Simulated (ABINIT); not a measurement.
# CaSe (Fm-3m): a self-consistent loop beyond G0W0, cycle by cycle, part 2 of 4

How far does self-consistency move the gap of CaSe (Fm-3m)?

ABINIT 10.8.3; LDA and many-body steps on it, plane waves. Known limits of the many-body steps: not at the basis limit; no spin-orbit coupling; coarse k mesh.

So far. Step 4 (G0W0): The gap on the mesh goes from 1.87 eV to 3.17 eV, a correction of +1.30 eV. Step 5 (QSGW, cycle 1): Against G0W0 in ABINIT (4×4×4 mesh, 56 bands, screening to 108.8 eV, Godby-Needs plasmon pole), the gap moves by +0.286 eV.

The database entry behind the starting cell differs from later determinations by our own check (0.1 to 0.3 % short, probably kX units), so it need not match the best structure at ambient conditions.

## (6) Screening, 4×4×4 mesh, 56 bands, screening to 108.8 eV

This step: RPA screening on LDA, plane waves, norm-conserving pseudopotentials.

run.abi

```
acell 3*1.0 Angstrom
rprim 
  -0.000000000000 2.956000000000 2.956000000000
  2.956000000000 -0.000000000000 2.956000000000
  2.956000000000 2.956000000000 -0.000000000000
ntypat 2
znucl 20 34
natom 2
typat 1 2
xred 
  0.000000000000 0.000000000000 0.000000000000
  0.500000000000 0.500000000000 0.500000000000
pp_dirpath "pseudos"
pseudos "Ca.upf, Se.upf"
ecut 48
ngkpt 4 4 4
nshiftk 1
shiftk 0 0 0
kptopt 1
chksymbreak 0
istwfk *1
occopt 1
irdwfk 1
optdriver 3
nband 56
ecuteps 4
inclvkb 2
awtr 1
symchi 1
gwcalctyp 28
mbpt_sciss 1.862 eV
nqptdm 1
qptdm 
  0 0 0
indata_prefix "in"
outdata_prefix "out"
tmpdata_prefix "tmp"
```

On the command line:

```console
$ OMP_NUM_THREADS=1 mpirun -n 4 abinit run.abi > log
```

The program printed:

```text
.Version 10.8.3 of ABINIT. v10.8.2 released Aug 2026.

 Symmetries : space group Fm -3 m (#225); Bravais cF (face-center cubic)
[... echo of the input left out ...]
== DATASET  1 ==================================================================
-   mpi_nproc: 4, omp_nthreads: 1 (-1 if OMP is not activated)

--- !DatasetInfo
iteration_state: {dtset: 1, }
dimensions: {natom: 2, nkpt: 8, mband: 56, nsppol: 1, nspinor: 1, nspden: 1, mpw: 5577, }
cutoff_energies: {ecut:  48.0, pawecutdg:  -1.0, }
electrons: {nelect:   3.40000000E+01, charge:   0.00000000E+00, occopt:   1.00000000E+00, tsmear:   1.00000000E-02, }

 SCREENING: Calculation of the susceptibility and dielectric matrices

 Based on a program developped by R.W. Godby, V. Olevano, G. Onida, and L. Reining.
 Incorporated in ABINIT by V. Olevano, G.-M. Rignanese, and M. Torrent.
.Using double precision arithmetic ; gwpc =  8

[... cell and pseudopotentials left out ...]
--------------------------------------------------------------------------------

 ==== K-mesh for the wavefunctions ====
 Number of points in the irreducible wedge :     8
[... list of points left out ...]
 Together with 48 symmetry operations and time-reversal symmetry
 yields    64 points in the full Brillouin Zone.

 ==== Q-mesh for the screening function ====
 Number of points in the irreducible wedge :     8
[... list of points left out ...]
 Together with 48 symmetry operations and time-reversal symmetry
 yields    64 points in the full Brillouin Zone.

 setmesh: FFT mesh size selected  =    32x   32x   32
          total number of points  =        32768

 vcoul_init : cutoff-mode = AUXILIARY_FUNCTION
 q-points for optical limit:   1
     1)      0.000010    0.000020    0.000030

 Dielectric matrix will be calculated only for some
 selected q points provided by the user through the input variables
 nqptdm and qptdm

- screening: taking advantage of time-reversal symmetry
- Maximum band index for partially occupied states nbvw = 17
- Remaining bands to be divided among processors   nbcw = 39
- Number of bands treated by each node ~9

 rdqps: reading QP wavefunctions of the previous step
        looking for file in_QPS
 file not found, 1st iteration initialized with KS eigenelements

 screening : performing a first self-consistency
 update of the energies in W by a scissor operator
 applying a scissor operator of [eV] :   1.862

 Number of electrons calculated from density =   34.0000; Expected =   34.0000
 average of density, n =  0.097530
 r_s =    1.3477
 omega_plasma =   30.1249 [eV]

 calculating chi0 at frequencies [eV] :
  1    0.000000E+00    0.000000E+00
  2    0.000000E+00    3.012487E+01

--------------------------------------------------------------------------------
  q-point number  1        q = ( 0.000000, 0.000000, 0.000000) [r.l.u.]
--------------------------------------------------------------------------------
[... chi0 elements left out ...]
 For q-point:  0.000010 0.000020 0.000030
  dielectric constant =   4.9075
  dielectric constant without local fields =   5.5728

  Average fulfillment of the sum rule on Im[epsilon] for q-point    1 :     33.13  [%]
[... wings left out ...]
== END DATASET(S) ==============================================================
================================================================================

 -outvars: echo values of variables after computation  --------
           etotal      0.0000000000E+00
            nband          56
             nkpt           8
          spgroup         225
 [... the other variables as echoed above ...]

 Calculation completed.
```

The job ended after 4.9 s (4 MPI ranks of Arm Neoverse V2, shared host; peak memory 0.68 GiB; 19 s of CPU time).

This step gave:

```
ε∞ with local fields, on this mesh, along the program's q direction : 4.907
the same without local fields                                       : 5.573
plasma frequency                                                    : 30.12 eV
plane waves in the screening matrix                                 : 137
```

This screening uses the functional's bands under a rigid shift, the mean opening of the cycle before.

## (7) Screening, 4×4×4 mesh, 56 bands, screening to 108.8 eV

This step: RPA screening on LDA from quasiparticle energies and orbitals, plane waves, norm-conserving pseudopotentials.

run.abi: that of step 6 with these lines changed.

```diff
@@ -29,7 +29,13 @@
 symchi 1
+irdqps 1
 gwcalctyp 28
-mbpt_sciss 1.862 eV
-nqptdm 1
+nqptdm 7
 qptdm 
-  0 0 0
+  0.2500000000 0.0000000000 0.0000000000
+  0.5000000000 0.0000000000 0.0000000000
+  0.2500000000 0.2500000000 0.0000000000
+  0.5000000000 0.2500000000 0.0000000000
+  -0.2500000000 0.2500000000 0.0000000000
+  0.5000000000 0.5000000000 0.0000000000
+  -0.2500000000 0.5000000000 0.2500000000
 indata_prefix "in"
```

mrgscr.stdin

```
2
merged
q0_SCR
out_SCR
1
```

On the command line:

```console
$ OMP_NUM_THREADS=1 mpirun -n 4 abinit run.abi > log; mrgscr < mrgscr.stdin
```

The program printed:

```text
.Version 10.8.3 of ABINIT. v10.8.2 released Aug 2026.

 Symmetries : space group Fm -3 m (#225); Bravais cF (face-center cubic)
[... echo of the input left out ...]
== DATASET  1 ==================================================================
-   mpi_nproc: 4, omp_nthreads: 1 (-1 if OMP is not activated)

--- !DatasetInfo
iteration_state: {dtset: 1, }
dimensions: {natom: 2, nkpt: 8, mband: 56, nsppol: 1, nspinor: 1, nspden: 1, mpw: 5577, }
cutoff_energies: {ecut:  48.0, pawecutdg:  -1.0, }
[...]
q-point number  1        q = ( 0.250000, 0.000000, 0.000000) [r.l.u.]
--------------------------------------------------------------------------------
[... chi0 elements left out ...]
  Average fulfillment of the sum rule on Im[epsilon] for q-point    2 :     43.11  [%]

--------------------------------------------------------------------------------
  q-point number  2        q = ( 0.500000, 0.000000, 0.000000) [r.l.u.]
--------------------------------------------------------------------------------
[... chi0 elements left out ...]
  Average fulfillment of the sum rule on Im[epsilon] for q-point    3 :     38.27  [%]

 [... 5 further q-points ...]
```

It took 12 s on 4 MPI ranks; peak memory 0.85 GiB.

This step gave:

```yaml
plasma_frequency: 30.12 eV
plane_waves_in_the_screening_matrix: 137
```

This screening reads the quasiparticle levels of the cycle before.

## (8) QSGW, cycle 2

The corrected levels of the last cycle go back in.

This step: QSGW on LDA, plane waves, norm-conserving pseudopotentials.

run.abi: that of step 7 with these lines changed.

```diff
@@ -23,12 +23,10 @@
 irdwfk 1
-optdriver 3
+optdriver 4
 nband 56
-ecuteps 4
-inclvkb 2
-awtr 1
-symchi 1
-irdqps 1
 gwcalctyp 28
-nqptdm 7
-qptdm 
+ecutsigx 48
+symsigma 0
+nkptgw 8
+kptgw 
+  0.0000000000 0.0000000000 0.0000000000
   0.2500000000 0.0000000000 0.0000000000
@@ -40,2 +38,16 @@
   -0.2500000000 0.5000000000 0.2500000000
+bdgw 
+  15 23
+  15 23
+  15 23
+  15 23
+  15 23
+  15 23
+  15 23
+  15 23
+ecuteps 4
+irdscr 1
+ppmodel 1
+irdqps 1
+rhoqpmix 0.3
 indata_prefix "in"
```

On the command line:

```console
$ OMP_NUM_THREADS=1 mpirun -n 4 abinit run.abi > log
```

The program printed:

```text
.Version 10.8.3 of ABINIT. v10.8.2 released Aug 2026.

 Symmetries : space group Fm -3 m (#225); Bravais cF (face-center cubic)
[... echo of the input left out ...]
== DATASET  1 ==================================================================
-   mpi_nproc: 4, omp_nthreads: 1 (-1 if OMP is not activated)

--- !DatasetInfo
iteration_state: {dtset: 1, }
dimensions: {natom: 2, nkpt: 8, mband: 56, nsppol: 1, nspinor: 1, nspden: 1, mpw: 5577, }
cutoff_energies: {ecut:  48.0, pawecutdg:  -1.0, }
[...]
.  kptgw no:  3; Maximum DeltaE = (  -0.128   0.000) for band index:  6
[...]
.  kptgw no:  7; Maximum DeltaE = (  -0.126   0.000) for band index:  6
.  kptgw no:  8; Maximum DeltaE = (  -0.146   0.000) for band index:  7

== END DATASET(S) ==============================================================
================================================================================

 -outvars: echo values of variables after computation  --------
           etotal      0.0000000000E+00
            nband          56
             nkpt           8
          spgroup         225
 [... the other variables as echoed above ...]

 Calculation completed.
```

The job ended after 67 s (4 MPI ranks; peak memory 1.5 GiB).

Numbers from this step:

```yaml
quasiparticle_gap_on_the_mesh: 3.836 eV
gap_of_the_density_functional_on_the_mesh: 1.874 eV
k_of_the_valence_top: 0, 0, 0
k_of_the_conduction_bottom: 0.5, 0.5, 0
least_direct_quasiparticle_gap_on_the_computed_points: 4.707 eV
```

Against the cycle before, the gap moves by +0.381 eV.

## (9) Screening, 4×4×4 mesh, 56 bands, screening to 108.8 eV

This step: RPA screening on LDA, plane waves, norm-conserving pseudopotentials.

run.abi

```
acell 3*1.0 Angstrom
rprim 
  -0.000000000000 2.956000000000 2.956000000000
  2.956000000000 -0.000000000000 2.956000000000
  2.956000000000 2.956000000000 -0.000000000000
ntypat 2
znucl 20 34
natom 2
typat 1 2
xred 
  0.000000000000 0.000000000000 0.000000000000
  0.500000000000 0.500000000000 0.500000000000
pp_dirpath "pseudos"
pseudos "Ca.upf, Se.upf"
ecut 48
ngkpt 4 4 4
nshiftk 1
shiftk 0 0 0
kptopt 1
chksymbreak 0
istwfk *1
occopt 1
irdwfk 1
optdriver 3
nband 56
ecuteps 4
inclvkb 2
awtr 1
symchi 1
gwcalctyp 28
mbpt_sciss 2.192 eV
nqptdm 1
qptdm 
  0 0 0
indata_prefix "in"
outdata_prefix "out"
tmpdata_prefix "tmp"
```

The program printed:

```text
.Version 10.8.3 of ABINIT. v10.8.2 released Aug 2026.

 Symmetries : space group Fm -3 m (#225); Bravais cF (face-center cubic)
[... echo of the input left out ...]
== DATASET  1 ==================================================================
-   mpi_nproc: 4, omp_nthreads: 1 (-1 if OMP is not activated)

--- !DatasetInfo
iteration_state: {dtset: 1, }
dimensions: {natom: 2, nkpt: 8, mband: 56, nsppol: 1, nspinor: 1, nspden: 1, mpw: 5577, }
cutoff_energies: {ecut:  48.0, pawecutdg:  -1.0, }
[...]
[... chi0 elements left out ...]
 For q-point:  0.000010 0.000020 0.000030
  dielectric constant =   4.7445
  dielectric constant without local fields =   5.3697

  Average fulfillment of the sum rule on Im[epsilon] for q-point    1 :     33.51  [%]
[... wings left out ...]
== END DATASET(S) ==============================================================
================================================================================

 -outvars: echo values of variables after computation  --------
           etotal      0.0000000000E+00
            nband          56
             nkpt           8
          spgroup         225
 [... the other variables as echoed above ...]

 Calculation completed.
```

Wall time 4.8 s (4 MPI ranks); peak memory 0.68 GiB; 19 s of CPU time.

Numbers from this step:

```
ε∞ with local fields, on this mesh, along the program's q direction : 4.745
the same without local fields                                       : 5.370
plasma frequency                                                    : 30.12 eV
plane waves in the screening matrix                                 : 137
```

This screening uses the functional's bands under a rigid shift, the mean opening of the cycle before.

## (10) Screening, 4×4×4 mesh, 56 bands, screening to 108.8 eV

This step: RPA screening on LDA from quasiparticle energies and orbitals, plane waves, norm-conserving pseudopotentials.

run.abi: that of step 9 with these lines changed.

```diff
@@ -29,7 +29,13 @@
 symchi 1
+irdqps 1
 gwcalctyp 28
-mbpt_sciss 2.192 eV
-nqptdm 1
+nqptdm 7
 qptdm 
-  0 0 0
+  0.2500000000 0.0000000000 0.0000000000
+  0.5000000000 0.0000000000 0.0000000000
+  0.2500000000 0.2500000000 0.0000000000
+  0.5000000000 0.2500000000 0.0000000000
+  -0.2500000000 0.2500000000 0.0000000000
+  0.5000000000 0.5000000000 0.0000000000
+  -0.2500000000 0.5000000000 0.2500000000
 indata_prefix "in"
```

mrgscr.stdin is that of step 7.

On the command line:

```console
$ OMP_NUM_THREADS=1 mpirun -n 4 abinit run.abi > log; mrgscr < mrgscr.stdin
```

The program printed:

```text
.Version 10.8.3 of ABINIT. v10.8.2 released Aug 2026.

 Symmetries : space group Fm -3 m (#225); Bravais cF (face-center cubic)
[... echo of the input left out ...]
== DATASET  1 ==================================================================
-   mpi_nproc: 4, omp_nthreads: 1 (-1 if OMP is not activated)

--- !DatasetInfo
iteration_state: {dtset: 1, }
dimensions: {natom: 2, nkpt: 8, mband: 56, nsppol: 1, nspinor: 1, nspden: 1, mpw: 5577, }
cutoff_energies: {ecut:  48.0, pawecutdg:  -1.0, }
[...]
q-point number  1        q = ( 0.250000, 0.000000, 0.000000) [r.l.u.]
--------------------------------------------------------------------------------
[... chi0 elements left out ...]
  Average fulfillment of the sum rule on Im[epsilon] for q-point    2 :     43.46  [%]

--------------------------------------------------------------------------------
  q-point number  2        q = ( 0.500000, 0.000000, 0.000000) [r.l.u.]
--------------------------------------------------------------------------------
[... chi0 elements left out ...]
  Average fulfillment of the sum rule on Im[epsilon] for q-point    3 :     38.49  [%]

 [... 5 further q-points ...]
```

Elapsed: 12 s, on 4 MPI ranks; peak memory 0.85 GiB.

This step gave:

```
plasma frequency                    : 30.12 eV
plane waves in the screening matrix : 137
```

This screening reads the quasiparticle levels of the cycle before.

## (11) QSGW, cycle 3

This step: QSGW on LDA, plane waves, norm-conserving pseudopotentials.

run.abi: that of step 10 with these lines changed.

```diff
@@ -23,12 +23,10 @@
 irdwfk 1
-optdriver 3
+optdriver 4
 nband 56
-ecuteps 4
-inclvkb 2
-awtr 1
-symchi 1
-irdqps 1
 gwcalctyp 28
-nqptdm 7
-qptdm 
+ecutsigx 48
+symsigma 0
+nkptgw 8
+kptgw 
+  0.0000000000 0.0000000000 0.0000000000
   0.2500000000 0.0000000000 0.0000000000
@@ -40,2 +38,16 @@
   -0.2500000000 0.5000000000 0.2500000000
+bdgw 
+  15 23
+  15 23
+  15 23
+  15 23
+  15 23
+  15 23
+  15 23
+  15 23
+ecuteps 4
+irdscr 1
+ppmodel 1
+irdqps 1
+rhoqpmix 0.3
 indata_prefix "in"
```

On the command line:

```console
$ OMP_NUM_THREADS=1 mpirun -n 4 abinit run.abi > log
```

The program printed:

```text
.Version 10.8.3 of ABINIT. v10.8.2 released Aug 2026.

 Symmetries : space group Fm -3 m (#225); Bravais cF (face-center cubic)
[... echo of the input left out ...]
== DATASET  1 ==================================================================
-   mpi_nproc: 4, omp_nthreads: 1 (-1 if OMP is not activated)

--- !DatasetInfo
iteration_state: {dtset: 1, }
dimensions: {natom: 2, nkpt: 8, mband: 56, nsppol: 1, nspinor: 1, nspden: 1, mpw: 5577, }
cutoff_energies: {ecut:  48.0, pawecutdg:  -1.0, }
[...]
.  kptgw no:  3; Maximum DeltaE = (   0.013   0.000) for band index:  4
[...]
.  kptgw no:  7; Maximum DeltaE = (   0.018   0.000) for band index:  5
.  kptgw no:  8; Maximum DeltaE = (   0.024  -0.000) for band index:  9

== END DATASET(S) ==============================================================
================================================================================

 -outvars: echo values of variables after computation  --------
           etotal      0.0000000000E+00
            nband          56
             nkpt           8
          spgroup         225
 [... the other variables as echoed above ...]

 Calculation completed.
```

Elapsed: 67 s, on 4 MPI ranks; peak memory 1.5 GiB; 4.5 min of CPU time.

This step gave:

* quasiparticle gap on the mesh: 3.845 eV
* gap of the density functional on the mesh: 1.874 eV
* k of the valence top: 0, 0, 0
* k of the conduction bottom: 0.5, 0.5, 0
* least direct quasiparticle gap on the computed points: 4.742 eV

Against the cycle before, the gap moves by +0.009 eV.

## (12) Screening, 4×4×4 mesh, 56 bands, screening to 108.8 eV

This step: RPA screening on LDA, plane waves, norm-conserving pseudopotentials.

run.abi

```
acell 3*1.0 Angstrom
rprim 
  -0.000000000000 2.956000000000 2.956000000000
  2.956000000000 -0.000000000000 2.956000000000
  2.956000000000 2.956000000000 -0.000000000000
ntypat 2
znucl 20 34
natom 2
typat 1 2
xred 
  0.000000000000 0.000000000000 0.000000000000
  0.500000000000 0.500000000000 0.500000000000
pp_dirpath "pseudos"
pseudos "Ca.upf, Se.upf"
ecut 48
ngkpt 4 4 4
nshiftk 1
shiftk 0 0 0
kptopt 1
chksymbreak 0
istwfk *1
occopt 1
irdwfk 1
optdriver 3
nband 56
ecuteps 4
inclvkb 2
awtr 1
symchi 1
gwcalctyp 28
mbpt_sciss 2.214 eV
nqptdm 1
qptdm 
  0 0 0
indata_prefix "in"
outdata_prefix "out"
tmpdata_prefix "tmp"
```

The program printed:

```text
.Version 10.8.3 of ABINIT. v10.8.2 released Aug 2026.

 Symmetries : space group Fm -3 m (#225); Bravais cF (face-center cubic)
[... echo of the input left out ...]
== DATASET  1 ==================================================================
-   mpi_nproc: 4, omp_nthreads: 1 (-1 if OMP is not activated)

--- !DatasetInfo
iteration_state: {dtset: 1, }
dimensions: {natom: 2, nkpt: 8, mband: 56, nsppol: 1, nspinor: 1, nspden: 1, mpw: 5577, }
cutoff_energies: {ecut:  48.0, pawecutdg:  -1.0, }
[...]
[... chi0 elements left out ...]
 For q-point:  0.000010 0.000020 0.000030
  dielectric constant =   4.7342
  dielectric constant without local fields =   5.3569

  Average fulfillment of the sum rule on Im[epsilon] for q-point    1 :     33.53  [%]
[... wings left out ...]
== END DATASET(S) ==============================================================
================================================================================

 -outvars: echo values of variables after computation  --------
           etotal      0.0000000000E+00
            nband          56
             nkpt           8
          spgroup         225
 [... the other variables as echoed above ...]

 Calculation completed.
```

Run time: 4.8 s. Hardware: 4 MPI ranks; peak memory 0.68 GiB; 19 s of CPU time.

This step gave:

| Quantity | Value |
| --- | --- |
| ε∞ with local fields, on this mesh, along the program's q direction | 4.734 |
| the same without local fields | 5.357 |
| plasma frequency | 30.12 eV |
| plane waves in the screening matrix | 137 |

This screening uses the functional's bands under a rigid shift, the mean opening of the cycle before.

## (13) Screening, 4×4×4 mesh, 56 bands, screening to 108.8 eV

This step: RPA screening on LDA from quasiparticle energies and orbitals, plane waves, norm-conserving pseudopotentials.

run.abi: that of step 12 with these lines changed.

```diff
@@ -29,7 +29,13 @@
 symchi 1
+irdqps 1
 gwcalctyp 28
-mbpt_sciss 2.214 eV
-nqptdm 1
+nqptdm 7
 qptdm 
-  0 0 0
+  0.2500000000 0.0000000000 0.0000000000
+  0.5000000000 0.0000000000 0.0000000000
+  0.2500000000 0.2500000000 0.0000000000
+  0.5000000000 0.2500000000 0.0000000000
+  -0.2500000000 0.2500000000 0.0000000000
+  0.5000000000 0.5000000000 0.0000000000
+  -0.2500000000 0.5000000000 0.2500000000
 indata_prefix "in"
```

mrgscr.stdin is that of step 10.

On the command line:

```console
$ OMP_NUM_THREADS=1 mpirun -n 4 abinit run.abi > log; mrgscr < mrgscr.stdin
```

The program printed:

```text
.Version 10.8.3 of ABINIT. v10.8.2 released Aug 2026.

 Symmetries : space group Fm -3 m (#225); Bravais cF (face-center cubic)
[... echo of the input left out ...]
== DATASET  1 ==================================================================
-   mpi_nproc: 4, omp_nthreads: 1 (-1 if OMP is not activated)

--- !DatasetInfo
iteration_state: {dtset: 1, }
dimensions: {natom: 2, nkpt: 8, mband: 56, nsppol: 1, nspinor: 1, nspden: 1, mpw: 5577, }
cutoff_energies: {ecut:  48.0, pawecutdg:  -1.0, }
[...]
q-point number  1        q = ( 0.250000, 0.000000, 0.000000) [r.l.u.]
--------------------------------------------------------------------------------
[... chi0 elements left out ...]
  Average fulfillment of the sum rule on Im[epsilon] for q-point    2 :     43.51  [%]

--------------------------------------------------------------------------------
  q-point number  2        q = ( 0.500000, 0.000000, 0.000000) [r.l.u.]
--------------------------------------------------------------------------------
[... chi0 elements left out ...]
  Average fulfillment of the sum rule on Im[epsilon] for q-point    3 :     38.51  [%]

 [... 5 further q-points ...]
```

Wall time 12 s (4 MPI ranks); peak memory 0.85 GiB.

This step gave:

```yaml
plasma_frequency: 30.12 eV
plane_waves_in_the_screening_matrix: 137
```

This screening reads the quasiparticle levels of the cycle before.

(Part 2 of 4 ends here.)

[Paths, hosts, dates, memory and timing lines, banners, echoed tables and standing remarks are left out of the program output.]

[Logs are printed without paths, hosts, clocks, repeated set-up lines and the standing remarks that a program may print on its own settings, such as how far it seeks lower states.]

[Runs of the session that timed out or met a known fault of the program may be left out.]

[Hosts, paths, dates, database ids (printed as entryN), source tags and the programs' standing remarks are cut or masked in the printed files.]

[G0W0 gaps are taken among the corrected bands and points alone; a level outside them can change the order at an edge.]

[Where the unnamed code stands beside ABINIT at settings called matched, ABINIT's density can come from a denser mesh and the files from another edition; pairs whose starting gaps differed by over 0.03 eV were left out, so agreement reads better than it is.]
